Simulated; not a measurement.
## Angle-resolved view of monolayer T-HfTe2

Wanted: the bands by layer, the work function or ionisation potential, and valence spectra of monolayer T-HfTe2. Spin–orbit coupling is left out of the bands unless a step names it.

What experiments report for this system:
- Band energy, lower Te 5p valence band against Fermi level: -0.57 eV (ARPES; single layer grown by MBE on HOPG; 10 K; Measured in the low-temperature CDW state, relative to the Fermi level rather than the valence band top; passing remark). “Observation of possible excitonic charge density waves and metal-insulator transitions in atomically thin semimetals”, 2024, arxiv:2401.13886.

Program: an electronic-structure code. Level of theory: DFT, LDA, plane-wave PAW, default files, scalar-relativistic. Results are calculated unless marked as measured.

This is a report of a sequence of runs, with most program output left out.

## (1) Set-up

Symmetry: P-3m1, No. 164, trigonal system. Conventional cell: a = 3.992 Å, b = 3.992 Å, c = 7.032 Å, α = 90.00°, β = 90.00°, γ = 120.00°. Nearest to Hf lie 6 Te at 2.89 Å. Te has 3 Hf at 2.89 Å nearest. Farther neighbours and most contacts between anions are not listed.

## (2) The crystal that the slab is cut from

The crystal itself, as given and without relaxation, is the reference for what the surface changes.

The input, input.yaml:

```yaml
crystal:
  lattice:
    - [3.9924001523, 0.0, 0.0]
    - [-1.9962000762, 3.457519954, 0.0]
    - [0.0, 0.0, 7.03236271]
  atoms:
    - { symbol: Hf, position: [0.0, 0.0, 0.0] }
    - { symbol: Te, position: [0.6666666667, 0.3333333333, 0.75269935] }
    - { symbol: Te, position: [0.3333333333, 0.6666666667, 0.24730065] }
kpoints:
  mp_grid: { grid: [12, 12, 6] }
scf:
  occupations: { method: fermi_dirac, width: 0.05 }
  n_extra_bands: 12
hamiltonian:
  xc: lda
  pseudopotentials: { kind: paw }
output:
  forces: true
  stress: true
  efg: { contact_densities: true }
  dos:
    projected: true
    de: 0.05
    e_range: [-30, 12]
    nscf_kmesh: { grid: [18, 18, 8] }
```

Command:

```
$ dft run input.yaml --threads 2 --pin off --max-ram 4096MiB --backend cpu --events-out ev --progress --plain --runs-dir out
```

The job ended after 26 s (2 threads of Arm Neoverse V2, shared host; peak memory 0.71 GiB; 51 s of CPU time).

This step gave:

| Property | Result |
| --- | --- |
| free energy | -29133.5513 eV |
| energy at zero smearing | -29133.5483 eV |
| smearing term TS | 0.005928 eV |
| Fermi energy | 9.830 eV |
| symmetry operations | 12 |
| pressure | -3.657 GPa |
| zero of energy | Fermi level |
| share of occupied states in no projected shell | 0.005 of the occupied states in the window |
| DOS at the Fermi level | 0.5349 states/eV/cell |

Maxima picked by a test of local sharpness, so broad peaks and shoulders can be missing; peaks within 0.45 eV of a curve's cut are left out. Valence peaks, by row:

```
photon energy (eV)  binding energy (eV)  height (% of the maximum within 13 eV)  main shell  its share (%)
              21.2                 10.7                                   9.157       Hf 5d          85.74
              21.2                  3.7                                   49.77       Te 5p          73.66
              21.2                 2.15                                     100       Te 5p          54.02
              21.2                 1.35                                   50.77       Te 5p          77.76
               100                 12.9                                     100       Hf 4f           99.8
               100                10.75                                   7.725       Te 5s          57.53
               100                 2.15                                   4.502       Hf 5d           72.4
              1487                 12.9                                     100       Hf 4f          99.84
              1487                 10.8                                   6.484       Te 5s          50.16
              1487                 2.15                                   5.392       Te 5p           55.2
              5415                 12.9                                     100       Hf 4f          98.23
              5415                 10.7                                    44.4       Te 5s          88.31
              5415                  3.7                                   20.66       Te 5p             75
              5415                 2.15                                   35.85       Te 5p          63.68
              5415                 1.35                                   20.58       Te 5p          81.07
```

Recipe: projected DOS times atomic cross section and asymmetry factor (linear light, 0° from the polarisation), occupied states only, Fermi edge at 300 K, a Lorentzian width of 0.05 eV growing by 0.05 eV per eV of binding energy, and a resolution of 0.1 eV. Curves are cut 10 eV under the photon energy, above any shell that the free atom's threshold puts out of reach, or at the lower edge of the window: 11.2 eV at 21.2 eV, 14.4 eV at 100 eV, 14.4 eV at 1486.7 eV and 14.4 eV at 5414.7 eV. Matrix elements of the solid and inelastic losses aren't modelled, nor non-dipole terms, which matter above 3 keV.

Share of each shell in the spectrum's area (%), by photon energy:

```
shell  21.2 eV  100 eV  1486.7 eV  5414.7 eV
Hf 5d     35.4     4.4        2.8        7.7
Hf 4f      0.0    88.4       87.1       44.3
Te 5s      0.3     5.1        3.7       22.6
Te 5p     64.1     1.9        6.1       24.0
```

Cross sections used, in Mb an electron:

```
shell  21.2 eV  100 eV  1486.7 eV  5414.7 eV
Hf 5d      4.4   0.045     1.0e-3     4.1e-5
Hf 4f        -    0.39     0.0073     6.2e-5
Te 5s    0.034   0.042     8.4e-4     7.4e-5
Te 5p      1.4   0.020     6.2e-4     3.9e-5
```

At this lattice the functional leaves a pressure of -3.7 GPa, which narrows the bands against the functional's own equilibrium. At the Fermi level the DOS is 0.53 states/eV a cell, and on the broadened curves Hf 5d holds 53 % of the total there.

## (3) Relaxation

System of this step: HfTe2. The cell holds 3 atoms: 2 Te and 1 Hf. Cell: a = 3.992 Å, b = 3.992 Å, c = 18.478 Å, α = 90.0°, β = 90.0°, γ = 120.0°. It derives from HfTe2. How the cell was made: sheets cut from a layered crystal; 1 sheet. Regions: L1, 1 atom (1 Te); L2, 1 atom (1 Hf); L3, 1 atom (1 Te). Vacuum lies along c.

The cut or typed positions aren't at rest, and spectra shift with geometry, so the relaxation comes first. A dispersion term is on. Its parameters are those fitted for PBE, a rough choice beside LDA, which binds strongly by itself.

The input, input.yaml:

```yaml
crystal:
  lattice:
    - [3.992400152, 0.0, 0.0]
    - [-1.996200076, 3.457519954, 0.0]
    - [0.0, 0.0, 18.4782157384]
  atoms:
    - { symbol: Te, position: [0.333333333, 0.666666667, 0.594116656] }
    - { symbol: Hf, position: [0.0, 0.0, 0.5] }
    - { symbol: Te, position: [0.666666667, 0.333333333, 0.405883344] }
kpoints:
  mp_grid: { grid: [12, 12, 1] }
scf:
  occupations: { method: fermi_dirac, width: 0.05 }
  n_extra_bands: 8
hamiltonian:
  xc: lda
  pseudopotentials: { kind: paw }
  dispersion: d3bj
output:
  forces: true
  write_potential: true
  volumetric_format: []
relax:
  f_tol: 0.03
  max_steps: 45
  cell: { fix: [c, alpha, beta] }
```

It took 23 s on 2 threads; peak memory 0.55 GiB; 45 s of CPU time.

Step by step:

```
step  energy less that of the first step (eV)  largest force component (eV/Å)  pressure (GPa)  volume (Å³)
   1                                   0.0000                          0.4654           -1.71       255.07
   2                                  -0.0983                          0.8308            1.12       232.83
   3                                  -0.1482                          0.2517           -0.09       221.71
   4                                  -0.1654                          0.0258           -0.06       229.21
   5                                  -0.1655                          0.0019            0.00       228.89
  6*                                  -0.1636                          0.0022            0.00       228.89
```

Relaxation steps marked * repeat the geometry before them on a plane-wave basis chosen anew for their cell, so energy and pressure can jump there.

Forces are held to the 12 operations that the run works with; a distortion that breaks them can't arise in this run.

```
cell as run  before  after  change
      a (Å)   3.992  3.782  -5.3 %
      b (Å)   3.992  3.782  -5.3 %
```

The atoms that moved most (Å, along periodic axes as changes of fractional coordinates times the final cell, across vacuum about the mean position):

```
atom     dx     dy      dz  length
 Te3  0.000  0.000  -0.047   0.047
 Te1  0.000  0.000   0.047   0.047
```

Final coordinates:

```xyz
3
Lattice="3.7820 0.0000 0.0000 -1.8910 3.2753 0.0000 0.0000 0.0000 18.4782" Properties=species:S:1:pos:R:3
Te    0.0000    2.1835   11.0248
Hf    0.0000    0.0000    9.2391
Te    1.8910    1.0918    7.4534
```

This step gave:

- free energy: -29134.4350 eV
- energy at zero smearing: -29134.4317 eV
- smearing term TS: 0.006588 eV
- Fermi energy: 1.281 eV
- pressure: -0.001405 GPa
- work function, upper face: 4.957 eV
- work function, lower face: 4.957 eV

The relaxation ends with a largest force component of 0.0022 eV/Å.

## (4) Bands by layer

The main run: bands along the zone's path, the projected DOS and the planar potential.

The input, input.yaml:

```yaml
crystal:
  lattice:
    - [3.781975722, 0.0, 0.0]
    - [-1.890987861, 3.2752870518, 0.0]
    - [0.0, 0.0, 18.4782157384]
  atoms:
    - { symbol: Te, position: [0.3333333333, 0.6666666667, 0.5966400754] }
    - { symbol: Hf, position: [0.0, 0.0, 0.5] }
    - { symbol: Te, position: [0.6666666667, 0.3333333333, 0.4033599246] }
kpoints:
  mp_grid: { grid: [12, 12, 1] }
scf:
  occupations: { method: fermi_dirac, width: 0.05 }
  n_extra_bands: 8
hamiltonian:
  xc: lda
  pseudopotentials: { kind: paw }
output:
  forces: true
  write_potential: true
  volumetric_format: []
  efg: { contact_densities: true }
  dos:
    projected: true
    de: 0.05
    e_range: [-30, 12]
    method: { smearing: { sigma: 0.15, scheme: gaussian } }
  eigenstates:
    kpoints:
      - [0.33333333, 0.33333333, 0.0]
      - [0.31666667, 0.31666667, 0.0]
      - [0.3, 0.3, 0.0]
      - [0.28333333, 0.28333333, 0.0]
      - [0.26666667, 0.26666667, 0.0]
      - [0.25, 0.25, 0.0]
      # [... 40 more points ...]
      - [0.36666667, 0.26666667, 0.0]
      - [0.35, 0.3, 0.0]
    e_range: [-8.0, 4.0]
    unfold:
      supercell_matrix: [[1, 0, 0], [0, 1, 0], [0, 0, 1]]
      layers:
        axis: 3
        edges: [0.189412, 0.429413, 0.452942, 0.547058, 0.570587, 0.810588]
```

It took 12 s on 2 threads; peak memory 0.59 GiB; 24 s of CPU time.

Numbers from this step:

```
free energy                                    : -29133.4557 eV
energy at zero smearing                        : -29133.4524 eV
smearing term TS                               : 0.006589 eV
share of occupied states in no projected shell : 0.0052 of the occupied states in the window
DOS at the Fermi level                         : 0.8369 states/eV/cell
work function, upper face                      : 4.958 eV
work function, lower face                      : 4.958 eV
```

A(k,E), total over k along the path and E. Zero: Fermi level.

Ten even steps from '_' (0.01 eV⁻¹) to '@' (5.39 eV⁻¹), each cell a mean:
```
__________..::--::::--++@@++--::..__________________::..____
________________......++++++::::::::..____________::..______
__________________..----..::--::....::::........::..________
________________..::--______::::::......::::::::..__________
______________::--::..______..::..::--::::::::::..__________
__________..::::--==::..____::==----::..........::__________
______..::::::====::::------::::--::::--::......::::________
....::::..--==--------==**++--::==------========--====::....
**++==--====..::....::::..::::....::__....::::----==++++++**
----==**==....::..::..______..::......__..::::::----====----
....::::::--::::::..____________::::::--::::..........--....
..--::....----::__________________..----::..__________..--..
++==------==--::__________________..::::::::::::::::::----++
--::::::::____..::..__________..::::..::..______________::--
....::..__________..::::::::::::________::..________..::::..
________________________..________________..::..::::::..____
____________________________________________......__________
____________________________________________________________
____________________________________________________________
____________________________________________________________
____________________________________________________________
____________________________________________________________
```
Columns: k along the path (Å⁻¹) from 0 to 2.62; rows upwards: E (eV) from -7.7 to 1.19.

A(k,E), top over k along the path and E. Zero: Fermi level.

Values in eV⁻¹, 12 rows by 16 columns, each cell a mean:
```
0.02 0.03 0.06 0.14 0.18 0.26 0.86 0.46 0.19 0.09 0.03 0.03 0.03 0.11 0.13 0.02
0.01 0.02 0.02 0.04 0.09 0.38 0.21 0.40 0.26 0.18 0.19 0.19 0.19 0.13 0.02 0.01
0.02 0.03 0.06 0.25 0.40 0.32 0.06 0.16 0.39 0.40 0.36 0.38 0.38 0.08 0.03 0.02
0.07 0.14 0.38 0.47 0.59 0.43 0.43 0.41 0.53 0.47 0.45 0.27 0.24 0.39 0.12 0.07
0.66 0.61 0.57 0.41 0.31 0.27 0.32 0.32 0.23 0.30 0.27 0.46 0.51 0.62 0.75 0.66
0.45 0.62 0.45 0.36 0.25 0.12 0.03 0.06 0.22 0.32 0.31 0.31 0.30 0.32 0.52 0.45
0.59 0.41 0.44 0.48 0.11 0.03 0.02 0.02 0.05 0.28 0.44 0.35 0.32 0.33 0.38 0.59
0.42 0.38 0.26 0.11 0.24 0.21 0.13 0.17 0.24 0.20 0.26 0.18 0.15 0.15 0.21 0.41
0.06 0.06 0.03 0.02 0.03 0.08 0.16 0.12 0.04 0.02 0.04 0.24 0.29 0.30 0.24 0.06
0.02 0.02 0.01 0.01 0.01 0.01 0.01 0.01 0.01 0.01 0.01 0.03 0.06 0.05 0.02 0.02
0.01 0.01 0.01 0.01 0.01 0.01 0.01 0.01 0.01 0.01 0.01 0.01 0.01 0.01 0.01 0.01
0.01 0.01 0.00 0.00 0.00 0.00 0.00 0.00 0.00 0.00 0.00 0.01 0.01 0.01 0.01 0.01
```
Columns: k along the path (Å⁻¹) from 0 to 2.62; rows upwards: E (eV) from -7.7 to 1.19.

A(k,E), middle over k along the path and E. Zero: Fermi level.

Values in eV⁻¹, 12 rows by 16 columns, each cell a mean:
```
0.08 0.11 0.23 0.56 0.59 0.64 1.42 0.89 0.57 0.28 0.09 0.06 0.06 0.29 0.40 0.09
0.04 0.04 0.05 0.07 0.13 0.44 0.23 0.42 0.37 0.46 0.56 0.50 0.46 0.30 0.05 0.04
0.03 0.04 0.05 0.16 0.35 0.29 0.09 0.17 0.32 0.38 0.33 0.31 0.29 0.08 0.04 0.03
0.08 0.13 0.25 0.41 0.60 0.58 0.68 0.62 0.60 0.42 0.36 0.26 0.24 0.33 0.12 0.08
0.78 0.60 0.50 0.41 0.37 0.58 0.74 0.71 0.38 0.33 0.34 0.53 0.60 0.64 0.73 0.78
0.23 0.54 0.55 0.35 0.42 0.24 0.07 0.12 0.40 0.36 0.36 0.46 0.46 0.48 0.50 0.23
0.51 0.38 0.50 0.72 0.20 0.06 0.04 0.05 0.09 0.45 0.47 0.23 0.16 0.18 0.27 0.50
0.29 0.28 0.22 0.17 0.44 0.40 0.25 0.32 0.46 0.36 0.31 0.15 0.08 0.08 0.15 0.28
0.04 0.05 0.03 0.03 0.05 0.16 0.31 0.24 0.08 0.03 0.04 0.21 0.25 0.25 0.18 0.05
0.01 0.01 0.01 0.01 0.02 0.02 0.03 0.02 0.02 0.01 0.01 0.03 0.05 0.04 0.02 0.01
0.01 0.01 0.01 0.01 0.01 0.01 0.01 0.01 0.01 0.01 0.01 0.01 0.01 0.01 0.01 0.01
0.01 0.01 0.01 0.01 0.01 0.01 0.01 0.01 0.01 0.01 0.01 0.01 0.01 0.01 0.01 0.01
```
Columns: k along the path (Å⁻¹) from 0 to 2.62; rows upwards: E (eV) from -7.7 to 1.19.

Peaks of A(k,E) at the labelled points: for each region the eleven nearest the zero at most, each over 6 % of that point's highest, and the highest may be left out; weight and spread sum the levels within three half widths or 0.3 eV, so near peaks share levels. Peaks of the spectral function, the first 40 of 41 rows:

```
point  weight on  E (eV)  A (1/eV)  weight near the peak  rms spread of levels (eV)
    K      total   -4.32     2.505                     1                          0
    K      total   -3.82     4.474                     2                          0
    K      total   -2.62     2.687                     3                      0.201
    K      total    -2.2     4.521                     3                      0.201
    K        top   -4.32      0.75                 0.303                          0
    K        top   -3.82     1.248                 0.555                          0
    K        top   -2.62     0.979                 0.911                      0.211
    K        top    -2.2     1.201                 0.911                      0.211
    K     middle   -4.32     0.455                 0.168                          0
    K     middle   -3.82     1.104                   0.5                          0
    K     middle    -2.2     1.632                 0.823                      0.118
    Γ      total    -4.8     2.142                     1                          0
    Γ      total   -1.76     5.349                     3                      0.075
    Γ      total     0.9     7.549                     5                      0.121
    Γ        top    -4.8     0.514                  0.24                          0
    Γ        top    -1.7     1.055                 0.632                      0.079
    Γ        top    0.88     2.065                 1.066                      0.081
    Γ     middle    -4.8     0.985                 0.461                          0
    Γ     middle   -1.78     2.364                 1.212                      0.058
    Γ     middle    1.12     3.312                 1.948                      0.107
    M      total    -5.3     2.167                     1                          0
    M      total    -3.9     2.209                     1                          0
    M      total   -2.74     2.339                     1                          0
    M      total   -2.06     2.818                     2                      0.133
    M      total   -1.82     2.785                     2                      0.133
    M      total    -0.7     2.344                     1                          0
    M      total   -0.12     2.309                     1                          0
    M        top    -5.3     0.601                 0.277                          0
    M        top    -3.9     0.773                 0.354                          0
    M        top   -2.74     0.573                 0.242                          0
    M        top   -2.06     0.708                  0.53                      0.132
    M        top   -1.82     0.775                  0.53                      0.132
    M        top    -0.7     0.765                  0.34                          0
    M        top   -0.12     0.406                 0.164                          0
    M     middle    -5.3      0.52                  0.24                          0
    M     middle    -3.9     0.321                 0.137                          0
    M     middle   -2.74     0.948                 0.419                          0
    M     middle   -2.06     0.858                 0.606                      0.133
    M     middle   -1.82     0.853                 0.606                      0.133
    M     middle    -0.7     0.395                 0.142                          0
```

The DOS has structure finer than the step of the table below, so its rows give means over 1 eV, whole bins alone (the curve runs from -14.4 to 4.88 eV). Peaks (eV: height): total -12.4: 50.4; Hf 4f -12.4: 50.0; Te 5p -3.8: 3.54, -2.6: 2.40, -2.2: 2.90, -1.8: 3.32; Hf 5d 1.0: 1.48, 2.4: 1.71, 3.1: 2.61, 3.7: 1.68; Te 5s -10.7: 3.55.

* holds the states left over by the projection beside any projected weight of its own. Table of DOS by E, zero at the Fermi level; means over each step; 7 of 8 lines; values in states/eV/cell:

```
E (eV)    total    Hf 4f    Te 5p    Hf 5d    Te 5s    Hf 6s   Hf 6p*
   -13     3.58     3.55  0.00161   7.8e-4   0.0171  0.00303   1.3e-4
   -12     11.0     10.4   0.0225  0.00513    0.381    0.154  0.00216
   -11     2.96   0.0362   0.0663    0.315     2.40    0.124   0.0189
   -10    0.498  0.00657  0.00610   0.0411    0.437  0.00328  0.00421
    -9        0        0        0        0        0        0        0
    -8        0        0        0        0        0        0        0
    -7        0        0        0        0        0        0        0
    -6  0.00257        0  0.00153   5.7e-4   2.3e-5   4.3e-4   1.9e-5
    -5    0.979   2.0e-4    0.586    0.198   0.0397    0.145  0.00874
    -4     2.40   5.6e-4     1.71    0.396    0.109    0.147   0.0432
    -3     2.46   8.2e-4     1.67    0.668   0.0510   0.0299   0.0423
    -2     3.77  0.00138     2.57     1.02   0.0902   0.0269   0.0597
    -1     1.97  0.00148     1.58    0.300   0.0341   0.0125   0.0436
     0    0.902   4.2e-4    0.374    0.486   0.0117  0.00716   0.0224
     1     1.40   3.7e-4    0.373    0.962  0.00677   0.0104   0.0472
     2     2.13   7.3e-4    0.617     1.38  0.00905   0.0333   0.0899
     3     2.42   2.2e-4    0.307     1.81   0.0168    0.163    0.123
     4     2.72   1.3e-4    0.784     1.05   0.0935    0.211    0.572
```

(Continued in part 2 of 2.)

[Logs are printed without paths, hosts, clocks, repeated set-up lines and the standing remarks that a program may print on its own settings, such as how far it seeks lower states.]

[Hosts, paths, dates, database ids (printed as entryN), source tags and the programs' standing remarks are cut or masked in the printed files.]

[Maps of the electrostatic potential energy from the program leave out the sawtooth potential of an applied field or a dipole correction, so their vacuum need not be flat; work functions include it.]
